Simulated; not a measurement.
# Collinear magnetic orders of EuClF, part 2 of 2

A self-consistent run ends on one state, which hangs on the start. Several orders of EuClF are therefore started and their energies compared.

Plane-wave spin-polarised DFT; first run at LDA with U = 7.8 eV on Eu f; each input names its own settings.

So far. Step 3 (Run 2 (antiferro q=(0,0,1/2) +−−+)): The run ends antiferromagnetic, with moments up to 6.75 μB, 0.0823 meV an atom above the first run in free energy. Step 4 (Run 3 (antiferro +−)): The run ends antiferromagnetic, with moments up to 6.75 μB.

**5. Order 4, typed as antiferro q=(0,1/2,0) +−+−**

Level of this step: LDA with U = 7.8 eV on Eu f; plane-wave spin-polarised DFT, collinear, default PAW files, self-consistent single point.

This order needs a doubled cell of 12 atoms.

input.yaml reads:

```yaml
crystal:
  lattice:
    - [4.08367072, 0.0, 0.0]
    - [0.0, 8.16734144, 0.0]
    - [0.0, 0.0, 6.97853229]
  atoms:
    - { symbol: Eu, position: [0.0, 0.25, 0.79401802], spin: 7.0 }
    - { symbol: Eu, position: [0.0, 0.75, 0.79401802], spin: -7.0 }
    - { symbol: Eu, position: [0.5, 0.0, 0.20598198], spin: 7.0 }
    - { symbol: Eu, position: [0.5, 0.5, 0.20598198], spin: -7.0 }
    - { symbol: Cl, position: [0.0, 0.25, 0.35500378] }
    - { symbol: Cl, position: [0.0, 0.75, 0.35500378] }
    - { symbol: Cl, position: [0.5, 0.0, 0.64499622] }
    - { symbol: Cl, position: [0.5, 0.5, 0.64499622] }
    - { symbol: F, position: [0.0, 0.0, 0.0] }
    - { symbol: F, position: [0.0, 0.5, 0.0] }
    - { symbol: F, position: [0.5, 0.25, 0.0] }
    - { symbol: F, position: [0.5, 0.75, 0.0] }
magnetization:
  spin_polarized: true
kpoints:
  mp_grid: { grid: [6, 3, 4] }
hamiltonian:
  xc: lda
  hubbard: { sites: [{ species: Eu, l: f, u_eff: 7.8 }] }
scf:
  occupations: { method: fermi_dirac, width: 0.05 }
  lower_state_search: "off"
checkpoint:
  write: ground.run
  compress: false
  write_wavefunctions: false
  write_every: 100000
```

Command:

```console
$ dft run input.yaml --threads 4 --pin off --max-ram 8192MiB --backend cpu --events-out ev --progress --plain --runs-dir out
```

Numbers of over 12 decimals in the logs are rounded to 6 here.

The program printed:

```text
[...]
Crystal: 12 atoms, lattice volume = 232.753 Å³
Basis set: ecut = 420 eV, 4569 PW (Γ)
Bands: 92, of which v1, the nominal top of the filled ones, is band 62 counted from 1 (61 counted from 0)
Symmetry: 4 space group operations
[...]
k-points: 28 of 72
[...]
Starting moments: Σ|m| = 28 μB on 4 of 12 sites
[...]
Free energy (F): -41640.282582 eV
[...]
Internal energy: -41640.282582 eV  (E = F + TS)
E sigma→0 (E₀):  -41640.282582 eV
Fermi energy:    9.410895 eV
[...]
Occupation matrices written to <dir>
[key lines of the parts left out:]
SCF converged after 13 iterations
Magnetization: 0.0000 μB (62.0000 up, 62.0000 down)
```

The job ended after 14 s (4 threads of Arm Neoverse V2, shared host; peak memory 1.5 GiB; 56 s of CPU time).

The run ends antiferromagnetic, with moments up to 6.75 μB, 0.0843 meV an atom above the first run in free energy.

**6. Run 5 (antiferro q=(0,0,1/2) +−+−)**

This order needs a doubled cell of 12 atoms.

input.yaml, the sections that differ from step 5:

```yaml
crystal:
  lattice:
    - [4.08367072, 0.0, 0.0]
    - [0.0, 4.08367072, 0.0]
    - [0.0, 0.0, 13.95706458]
  atoms:
    - { symbol: Eu, position: [0.0, 0.5, 0.39700901], spin: 7.0 }
    - { symbol: Eu, position: [0.0, 0.5, 0.89700901], spin: -7.0 }
    - { symbol: Eu, position: [0.5, 0.0, 0.10299099], spin: 7.0 }
    - { symbol: Eu, position: [0.5, 0.0, 0.60299099], spin: -7.0 }
    - { symbol: Cl, position: [0.0, 0.5, 0.17750189] }
    - { symbol: Cl, position: [0.0, 0.5, 0.67750189] }
    - { symbol: Cl, position: [0.5, 0.0, 0.32249811] }
    - { symbol: Cl, position: [0.5, 0.0, 0.82249811] }
    - { symbol: F, position: [0.0, 0.0, 0.0] }
    - { symbol: F, position: [0.0, 0.0, 0.5] }
    - { symbol: F, position: [0.5, 0.5, 0.0] }
    - { symbol: F, position: [0.5, 0.5, 0.5] }
kpoints:
  mp_grid: { grid: [6, 6, 2] }
# magnetization, hamiltonian, scf, checkpoint: as in step 5
```

The program printed:

```text
[...]
Crystal: 12 atoms, lattice volume = 232.753 Å³
Basis set: ecut = 420 eV, 4567 PW (Γ)
Bands: 92, of which v1, the nominal top of the filled ones, is band 62 counted from 1 (61 counted from 0)
Symmetry: 16 space group operations
[...]
k-points: 20 of 72
[...]
Starting moments: Σ|m| = 28 μB on 4 of 12 sites
[...]
Free energy (F): -41640.284039 eV
[...]
Internal energy: -41640.284039 eV  (E = F + TS)
E sigma→0 (E₀):  -41640.284039 eV
Fermi energy:    9.419977 eV
[...]
Occupation matrices written to <dir>
[key lines of the parts left out:]
SCF converged after 13 iterations
Magnetization: 0.0000 μB (62.0000 up, 62.0000 down)
```

Elapsed: 8.7 s, on 4 threads; peak memory 1.3 GiB; 33 s of CPU time.

The run ends antiferromagnetic, with moments up to 6.75 μB.

**7. The states side by side**

Lowest of the starts tried; no proof of the ground state. Ranking, by row:

```
               typed order        final state  order kept  energy over the lowest (meV an atom)  energy (meV a magnetic atom)  largest moment (μB)  net moment (μB a cell)  atoms
antiferro q=(0,0,1/2) +-+-  antiferromagnetic         yes                                     0                             0                6.748                       0     12
                  ferro ++      ferromagnetic         yes                                 0.037                         0.111                6.748                      14      6
              antiferro +-  antiferromagnetic         yes                                 0.059                         0.176                6.748                       0      6
antiferro q=(0,0,1/2) +--+  antiferromagnetic         yes                                 0.119                         0.358                6.748                       0     12
antiferro q=(0,1/2,0) +-+-  antiferromagnetic         yes                                 0.121                         0.364                6.748                       0     12
```

**8. Check by the couplings**

Couplings from a run on the lowest state (constrained moments), the nearest shells, then any above a tenth of the largest J:

```
 pair  distance (Å)  mean J (meV)  range within the shell (meV)
Eu–Eu          4.07       -0.0305                             0
Eu–Eu          4.08        0.0655                             0
Eu–Eu          5.02        0.0363                             0
Eu–Eu          5.78        0.0138                             0
Eu–Eu          6.98       0.00955                             0
Eu–Eu          7.07       0.00111                             0
Eu–Eu          7.65       -2.7e-4                             0
Eu–Eu          8.09       -3.0e-5                             0
```

With E = −Σ J e·e over ordered pairs, summed pair by pair out to 11.19 Å, the orders cost (meV a magnetic atom):

```
               typed order  self-consistent  from the couplings
antiferro q=(0,0,1/2) +-+-              0.0                 0.0
                  ferro ++              0.1                 0.2
              antiferro +-              0.2                 0.2
antiferro q=(0,0,1/2) +--+              0.4                 0.5
antiferro q=(0,1/2,0) +-+-              0.4                 0.6
```

**9. What came out**

```yaml
lowest_state_found: antiferromagnetic (typed antiferro q=(0,0,1/2) +−+−)
largest_site_moment_in_that_state: 6.75 μB
net_moment_a_cell_in_that_state: 0 μB
next_state: ferromagnetic, 0.111 meV a magnetic atom higher
```

In words: Of the runs that finished, the antiferromagnetic state from the start «antiferro q=(0,0,1/2) +−+−» lies lowest, with moments up to 6.75 μB, 0.11 meV a magnetic atom below the next, a ferromagnetic state. The two lowest states lie so close that the mesh, the functional or spin–orbit coupling could swap them. The moments on Eu change by no more than 1 % between the orders, so they keep their size. The couplings rank the orders as the self-consistent runs do; the largest miss is 0.226 meV, on an order at 0.364 meV.

What this leaves open: Only 5 distinct end states were reached, which is no proof of the ground state: further patterns and wavevectors are not in the ranking. The cell is a computed entry of a database, at its computed volume; whether it is the phase that this substance takes at low temperature was not checked, so the results belong to this structure alone. The program's own search for lower states was off in the run that this rests on. The 4f shell is half filled, so it carries no orbital moment to first order.

[Logs and program files are shortened in this print: banners, set-up blocks, solver, clock and traceback lines can be left out without a mark of their own.]

[Logs are printed without paths, hosts, clocks, repeated set-up lines and the standing remarks that a program may print on its own settings, such as how far it seeks lower states.]

[Hosts, paths, dates, database ids (printed as entryN), source tags and the programs' standing remarks are cut or masked in the printed files.]

[Where a cell is said to come from a database of computed structures, the database is the Materials Project.]
